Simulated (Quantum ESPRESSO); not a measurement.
# Calculated records

```json
{"subject": "Monolayer T-SnS2, strain +2 %: surface electronic structure", "lattice_ang": [[3.7118, 0.0, 0.0], [-1.8559, 3.2145, 0.0], [0.0, 0.0, 17.934]], "atoms": [["S", 0.3333, 0.6667, 0.5806], ["Sn", 0.0, 0.0, 0.5], ["S", 0.6667, 0.3333, 0.4194]], "method": "DFT, PBEsol, plane waves, ultrasoft GBRV pseudopotentials, scalar-relativistic", "program": "Quantum ESPRESSO 7.5", "settings_of_one_run": "cutoff 544.2 eV, 12×12×1 k-mesh, fd occupations, smearing width 0.02 eV, gbrv-pbesol-1.5, 21 bands, spectral half width 0.05 eV, supercell matrix ([1, 0, 0], [0, 1, 0], [0, 0, 1]), primitive lattice ([3.71178, 0.0, 0.0], [-1.85589, 3.214494, 0.0], [0.0, 0.0, 17.934]) Å, weights of the smooth orbitals' plane-wave coefficients, renormalised", "notes": "Spin–orbit coupling is left out, which matters for the heavy atoms here. The affinity uses the Kohn–Sham gap, which is too small, so the true affinity is lower and the true ionisation potential usually higher.", "results": {"ionisation_potential": "6.90 eV", "electron_affinity_kohn_sham": "5.32 eV"}}
```

Wall times in the study that this comes from, which may hold more runs than are used here (SnS2, 3 atoms, cutoff 544.2 eV), on shared hosts:

| program | run | level | k-mesh | hardware | wall time |
| --- | --- | --- | --- | --- | --- |
| Quantum ESPRESSO's pw.x | relaxation of atoms | PBEsol+D3(BJ) | 6×6×1 | 4 MPI ranks of Arm Neoverse V1 | 47 s |
| Quantum ESPRESSO's pw.x | SCF | PBEsol | 12×12×1 | 4 MPI ranks of Arm Neoverse V1 | 27 s |
| Quantum ESPRESSO's pp.x and average.x | post-processing | PBEsol | 12×12×1 | 1 thread of Arm Neoverse V1 | 2 s |
| Quantum ESPRESSO's pw.x | bands at fixed density | PBEsol | – | 4 MPI ranks of Arm Neoverse V1 | 34 s |

Each time is that of one step. Some steps read the files of earlier runs, which need not all be listed here.

[Logs are printed without paths, hosts, clocks, repeated set-up lines and the standing remarks that a program may print on its own settings, such as how far it seeks lower states.]

[Hosts, paths, dates, database ids (printed as entryN), source tags and the programs' standing remarks are cut or masked in the printed files.]

[Maps of the electrostatic potential energy from the unnamed code leave out the sawtooth potential of an applied field or a dipole correction, so their vacuum need not be flat; work functions include it.]
